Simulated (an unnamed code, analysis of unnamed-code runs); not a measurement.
# V_Li (−1) in a 64-atom cell of LiTaF6 (R-3), part 2 of 2

Wanted: the geometry of V_Li at charge −1 in LiTaF6 (R-3), and the states that it brings. We take a cell of 64 host atoms with 1 Li taken out.

unnamed code; plane-wave PAW DFT, PBEsol; relaxation and single points of a defect supercell at fixed charge in a uniform background.

So far: Starting point; Geometry, PBEsol.

### Step 3. Single point

Level of this step: plane-wave PAW DFT, PBEsol; single point of a charged defect supercell on the structure relaxed with PBEsol (unnamed code).

This run also reports how far each state near the gap is spread.

qm1.point/input.yaml reads:

```yaml
crystal:
  checkpoint: "../qm1.relax_smeared.run"
  host: checkpoint
total_charge: -1
basis:
  ecutwfc: 420
  xc_grid: 2
hamiltonian:
  xc: pbesol
kpoints:
  mp_grid: { grid: [1, 1, 1] }
scf:
  occupations: { method: fermi_dirac, width: 0.01 }
  max_iter: 80
output:
  forces: true
  eigenvalues: true
  charged_corrections:
    epsilon: 2.05
    static_epsilon: 6.02
    defect_position: [0.25, 0.75, 0.75]
  eigenstates: { localisation: true }
  populations: true
  band_densities: [{ bands: [v1, v1] }, { bands: [c1, c1] }]
  write_density: true
  write_potential: true
  volumetric_format: npy
  elf: true
checkpoint:
  read: "../qm1.relax_smeared.run"
  write: "../qm1.point.run"
  compress: false
  write_wavefunctions: false
  write_every: 100000
```

The run is started by

```
$ dft run input.yaml --threads 4 --pin off --max-ram 7536MiB --backend cpu --events-out ev --progress --plain --runs-dir out
```

Numbers of over 12 decimals in the logs are rounded to 6 here.

Output:

```text
[...]
crystal.checkpoint: the structure is that of <dir>, a `relax` run, at its step 12: its result, under pbesol at a charge of -1 e; 63 atoms read, 0 with a starting moment; crystal.structure_sha256 for this input is
[...]
Crystal: 63 atoms, lattice volume = 974.976 Å³
Basis set: ecut = 420 eV, 19063 PW (Γ), exchange–correlation on 150×150×150 points (8 copies of the dense FFT grid, shifted against one another)
Bands: 294, of which v1, the nominal top of the filled ones, is band 231 counted from 1 (230 counted from 0)
Symmetry: 1 space group operations
[...]
k-points: 1
[...]
Stability of the state it starts from, as read at its close in the unpolarized treatment: not read negative (Ritz values of 1 − χ₀K, real part plus size of imaginary part, from 1.0 to 1.4, by its mixing steps under no symmetry)
[...]
SCF iter   1: F=—  HF=-118361.035242 eV  |F-HF|=—  |Δ(HF+E_count)|=         —  Δρ=2.45e-6  dr2=5.02e-8  ethr=3.44e-11  ⟨swp⟩=5.0  Hψ=751  notcnv=0
[...]
SCF iter   2: F=-118361.035242 eV  HF=-118361.035242 eV  |F-HF|=8.02e-9  |Δ(HF+E_count)|=   6.61e-9  Δρ=1.16e-6  dr2=1.37e-8  ethr=1.09e-11  ⟨swp⟩=8.0  Hψ=1567  notcnv=0
SCF 1 converged in 2 iterations: F = -118361.035242 eV  dr2 = 1.37e-8
[...]
SCF converged after 2 iterations
Free energy (F): -118361.035242 eV
[...]
Internal energy: -118361.035242 eV  (E = F + TS)
E sigma→0 (E₀):  -118361.035242 eV
Fermi energy:    2.079245 eV
[...]
--- Forces (eV/Å), atoms counted from 1 ---
  atom   1  Li     0.00005800    -0.00082159    -0.00005972
  atom   2  Ta     0.00179559     0.00251208     0.00104137
  [... 15 atoms left out ...]
  atom  18  Ta    -0.00130269     0.00508355     0.00190423
  [... 7 atoms left out ...]
  atom  26  F     -0.00118858     0.00026071     0.00152985
  atom  27  F      0.00065692     0.00031266    -0.00022703
  atom  28  F     -0.00055989     0.00154936     0.00184209
  atom  29  F      0.00167257    -0.00041515    -0.00196599
  atom  30  F     -0.00020368    -0.00043376    -0.00033892
  atom  31  F      0.00094055    -0.00054587    -0.00228143
  [... 9 atoms left out ...]
  atom  41  Ta     0.00503670    -0.00455806    -0.00464665
  [... 7 atoms left out ...]
  atom  49  Ta    -0.00369239    -0.00181887    -0.00329828
  [... 14 atoms left out ...]
  max |Σ_I F_I| component: 7.45e-6 eV/Å
--- Charged-cell corrections in eV (Makov–Payne, q = -1.000 e, ε = 2.050 of the electrons, 6.020 with the ions) ---
[...]
E_corr1          = +1.023001  (monopole, q²α_M/2εL)
  F Makov-Payne    = n/a  (the rows are of the electrons' constant alone; dft place-levels tells what screens the charge)
[...]
--- Band table (eV) ---
[...]
--- Löwdin populations: 63 sites ---
  site symbol       q [e]
     0     Li      2.2417
     1     Ta     10.9376
  [... 15 atoms left out ...]
    17     Ta     10.9376
  [... 7 atoms left out ...]
    25      F      7.3702
    26      F      7.3701
    27      F      7.3703
    28      F      7.3701
    29      F      7.3701
    30      F      7.3703
  [... 9 atoms left out ...]
    40     Ta     10.9376
  [... 7 atoms left out ...]
    48     Ta     10.9377
  [... 14 atoms left out ...]
  spilling = 0.003839 (of n_electrons = 462.000000)
--- Band densities, each state counted as filled ---
  window                                       electrons  max residual (eV)  cut levels
  bands: [v1, v1]                               2.000000             2.0e-9           0
  bands: [c1, c1]                               2.000000             1.3e-5           0
```

Elapsed: 6.6 s, on 4 threads of Arm Neoverse V1, shared host; peak memory 1.2 GiB.

From eigenstates.tsv, first k-point; energies on the run's zero. The participation number counts the atoms that a state is spread over, of 63; bands count from 0.

```tsv
spin	band	energy (eV)	occupation	participation	largest share on	share
both	225	-1.090	2.00	21.5	F27	0.09
both	226	-1.090	2.00	19.3	F26	0.08
both	227	-1.088	2.00	22.9	F30	0.07
both	228	-0.966	2.00	31.1	F39	0.05
both	229	-0.935	2.00	25.7	F28	0.06
both	230	-0.933	2.00	23.9	F27	0.06
both	231	5.097	0.00	6.1	Ta33	0.29
both	232	5.099	0.00	6.1	Ta33	0.29
both	233	5.099	0.00	6.1	Ta33	0.29
both	234	5.111	0.00	5.1	Ta25	0.32
both	235	5.115	0.00	5.1	Ta25	0.32
```

Under PBEsol at the zone centre alone, the highest filled state is spread over 24 of 63 atoms, and the lowest empty one, 6.03 eV above it, is spread over 6 of 63 atoms.

Valence electrons by atom (Löwdin), nearest atoms first, with the excess over far atoms of the same element, which can also hold differences between inequivalent host sites (the log counts sites from 0):

```tsv
atom	distance from the centre (Å)	electrons	excess
F27	2.15	7.370	-0.076
F26	2.15	7.370	-0.076
F31	2.16	7.370	-0.076
F29	2.16	7.370	-0.076
F28	2.16	7.370	-0.076
F30	2.16	7.370	-0.076
Ta2	3.94	10.938	0.007
Ta49	3.94	10.938	0.007
```

Smooth density of the highest filled band in the ac plane at fractional y = 0.750, through the centre, with atoms of Li within 0.45 Å of it.

Ten steps, logarithmic in the rise over the least value, from '0' (-0.43 × 1e-3 Å⁻³) to '9' (2.81 × 1e-3 Å⁻³), each cell a mean:
```
6655556677655555555555555555666
8655555678875555555555555555678
9965655578876556655655556665679
9971565556776556665555556665568
7766555555666556666555555665566
6665555555555555666555555555556
6555555555555666655555555555666
6556666555545788765566555555666
6556787655560799876566655556566
6556878765556589976565555555555
5555588765555567776555555555555
5556556776555556665555555555555
5556665677655556655565555555555
5556676678775566665666555555555
5564666678876556666566655555555
5556466656776555666555555555555
5555555555555555555555555555555
5555555665555555555555555555555
5555555565555555555555555555555
5556665555556555555555555555665
6556887666645655555555556664666
6556788766765555555555556665566
6655677765666555555555555665566
6555566766566655555555555555556
```
Columns run along a (11.1 Å), rows up along c (11.1 Å). Atoms in or near the plane, at fractional coordinates: Li at (0.25, 0.25), Li at (0.75, 0.25), Li at (0.75, 0.75).

Smooth density of the lowest empty band in the ac plane at fractional y = 0.750, through the centre, with atoms of Li within 0.45 Å of it.

Ten steps, logarithmic in the rise over the least value, from '_' (-0.06 × 1e-3 Å⁻³) to '@' (1.98 × 1e-3 Å⁻³), each cell a mean:
```
::::::::::--::::::::::::::------====++==--==++====--::----::::
::::::::::::::::::::::::--::----==++**++--==****++==--------::
::::::::::::::::::----....--::--==********--**##**++==----::::
::::::::::::::::::::::----::::--==++**++++====******==----::::
::::::::::::::::::::::::::::::------========--==++++==------::
::::::::::::::::::::::::::::::::::::----------::------------::
::::::::::::::::::::::::::::::::::------------::::----------::
--::::--::::::::::::::::::::::::::------==++++++----++++++==--
--::::..----::::::::::::::::::::::::----==++****++--++++**++==
--::----__----::::::::::::::::::::----::--==**##**==++****++==
------::--::::::::::::::::::::::::------::--==++**++--==++++==
--------::::::::::::::::::::::::::::::--::----====------======
========----::--::::::::--::::::::::::::----======------====--
==++****++==------------::--::::--::::::--==++**##**++--======
==++**##**++==----====----::::------::--::--++##%%@@****======
----==++**++==----==++++==------====----::--==**%%@@@@##++----
--==++==----------==******++----========--::--==**%%@@%%##==--
==++****++==--::::--++******++====++****++----::--++**##**++==
--==++****++==--::----++****++====++##%%%%**==::----==++++++==
----==++****==----======--====----==**%%@@@@##++--::----======
--------==++==----==++**##++==------++**@@@@@@##++--::--------
--::::--------------++++####**++====--****%%%%##**==--::------
::::--::::------::----==++++++========----==****++==--::::::::
::::::----::::::::::------==--========------======----::::::::
```
Columns run along a (11.1 Å), rows up along c (11.1 Å). Atoms in or near the plane, at fractional coordinates: Li at (0.25, 0.25), Li at (0.75, 0.25), Li at (0.75, 0.75).

Electrostatic potential energy in the ac plane at fractional y = 0.750, through the centre, with atoms of Li within 0.45 Å of it. With pseudopotentials it is smooth inside the atoms' cores, unlike the true potential.

Ten even steps from '_' (-12 eV) to '@' (10 eV), each cell a mean:
```
@@@@@@@@@@@@@@@@@@@@@@@@@@@@@@@@@@@@@@@@@@@@@@@@@@@@@@@@@@@@@@
@@@@@@@@@@@@@@@@@@@@@@@@@@@@@@@@@@@@@@@@%%%%@@@@@@@@@@@@@@@@@@
@@@@@@@@@@@@@@@@@@@@@@@@@@@@@@@@@@@@@@%%%%%%%%%%@@@@@@@@@@@@@@
@@@@@@@@@@@@@@@@@@@@@@@@@@@@@@@@@@%%%%%%##****##%%%%@@@@@@@@@@
@@@@@@@@@@@@@@@@@@@@@@@@@@@@@@@@@@@@%%%%**--....++##%%@@@@@@@@
@@@@@@@@@@@@@@@@@@@@@@@@@@@@@@@@@@@@@@%%##::______==##%%@@@@@@
@@@@@@@@@@@@@@@@@@@@@@@@@@@@@@@@@@@@@@%%%%**::____..**%%%%@@@@
@@@@@@@@@@@@@@@@@@@@@@@@@@@@@@@@@@@@@@@@%%%%##==--==**%%%%%%@@
@@@@@@@@@@@@@@@@@@@@@@@@@@@@@@@@@@@@@@@@@@%%%%%%######%%%%%%@@
@@@@@@@@@@@@@@@@@@@@@@@@@@@@@@@@@@@@@@@@@@@@@@@@%%%%%%%%@@@@@@
@@@@@@@@@@@@@@@@@@@@@@@@@@@@@@@@@@@@@@@@@@@@@@@@@@@@@@@@@@@@@@
@@@@@@@@@@@@@@@@@@@@@@@@@@@@@@@@@@@@@@@@@@@@@@@@@@@@@@@@@@@@@@
@@@@@@@@@@@@@@@@@@@@@@@@@@@@@@@@@@@@@@@@@@@@@@@@@@@@@@@@@@@@@@
@@@@@@@@@@@@@@@@@@@@@@@@@@@@@@@@@@@@@@@@@@@@@@@@@@@@@@%%%%%%@@
@@@@@@%%%%%%%%%%%%@@@@@@@@@@@@@@@@@@@@%%%%%%%%%%@@@@@@%%%%%%@@
@@@@%%%%####****##%%%%@@@@@@@@@@@@%%%%%%##****##%%%%@@@@@@@@@@
@@@@%%%%##++....--**%%%%@@@@@@@@@@@@%%%%**--....++##%%@@@@@@@@
@@@@@@%%%%++______..**%%@@@@@@@@@@@@@@%%##::______==##%%@@@@@@
@@@@@@@@%%##==______==##%%@@@@@@@@@@@@%%%%**::____..**%%%%@@@@
@@@@@@@@@@%%##++----++##%%%%@@@@@@@@@@@@%%%%##==--==##%%%%@@@@
@@@@@@@@@@@@%%%%######%%%%@@@@@@@@@@@@@@@@%%%%%%######%%%%%%@@
@@@@@@@@@@@@@@@@%%%%%%%%%%@@@@@@@@%%%%%%@@@@@@@@%%%%%%%%@@@@@@
@@@@@@@@@@@@@@@@@@@@@@@@@@@@@@@@@@@@%%%%@@@@@@@@@@@@@@@@@@@@@@
@@@@@@@@@@@@@@@@@@@@@@@@@@@@@@@@@@@@@@@@@@@@@@@@@@@@@@@@@@@@@@
```
Columns run along a (11.1 Å; values clipped at the 3rd and 97th percentile), rows up along c (11.1 Å). Atoms in or near the plane, at fractional coordinates: Li at (0.25, 0.25), Li at (0.75, 0.25), Li at (0.75, 0.75).

From the caveats of place-levels on the PBEsol run of this state at the zone centre alone, each cut to its opening words:

- charge −1: it parts from the run at its places by a charge that spreads by about 4.4 Å along one vector (1.6 Å or more is wide), by its potential at epsilon 2.05, taken [...]
- charge −1: its only k-point is the zone centre, where a defect's energies can be off by tenths of an eV or more
- charge −1: its alignment with the host at atomic sites is doubtful: the mean over the far sites moves by +0.6279 eV from their farther parts to their nearer, more than [...]

### Step 4. Results

```
charge                                                                 : −1
total moment                                                           : none, the run has no spin polarisation
energy gained in the first finished relaxation of this state as set up : 1.47 eV, from the randomly displaced start
largest displacement from the ideal sites                              : 0.38 Å
atoms nearest to the centre                                            : F 2.15, F 2.15, F 2.16, F 2.16, F 2.16, F 2.16 Å
highest filled state at the first k-point                              : spread over 24 of 63 atoms
lowest empty state at the first k-point                                : 6.03 eV above it, spread over 6 of 63 atoms
```

**Reading.** At charge −1 the cell relaxes by 1.47 eV from its start (a figure that depends in part on that start) in its first finished relaxation; after the last one (PBEsol) atoms stand up to 0.38 Å from the ideal sites; at the first k-point the highest filled state is spread over 24 of 63 atoms and the lowest empty one lies 6.03 eV above it. place-levels (PBEsol) holds charge −1 at 0 μB, and puts (0/−1) at 0.46 eV above the valence top, with a gap of 6.35 eV. The energy fell by 1.473 eV from the randomly displaced start; against the sites as typed, F28 ends farthest off, by 0.38 Å, once the mean shift is taken out. Against a neutral run at the same places, place-levels reads the difference in charge as wide (4.39 Å where it is widest against the cell, wide from 1.57 Å); the carrier so read can be that of either run. Limits: sampling at the zone centre alone can move energies of charged and open-shell states by tenths of an eV or more in cells of this size; PBEsol makes the gap too small and tends to spread out bound carriers; spin–orbit coupling, which can matter with heavy atoms, is left out.

[Logs are printed without paths, hosts, clocks, repeated set-up lines and the standing remarks that a program may print on its own settings, such as how far it seeks lower states.]

[Hosts, paths, dates, database ids (printed as entryN), source tags and the programs' standing remarks are cut or masked in the printed files.]

[A defect's name tells the site on which it was built; relaxed atoms can leave that site.]

[For some hosts the program warned that the k-mesh of the response run may be too coarse for force constants and the static dielectric constant; such warnings are not shown here.]
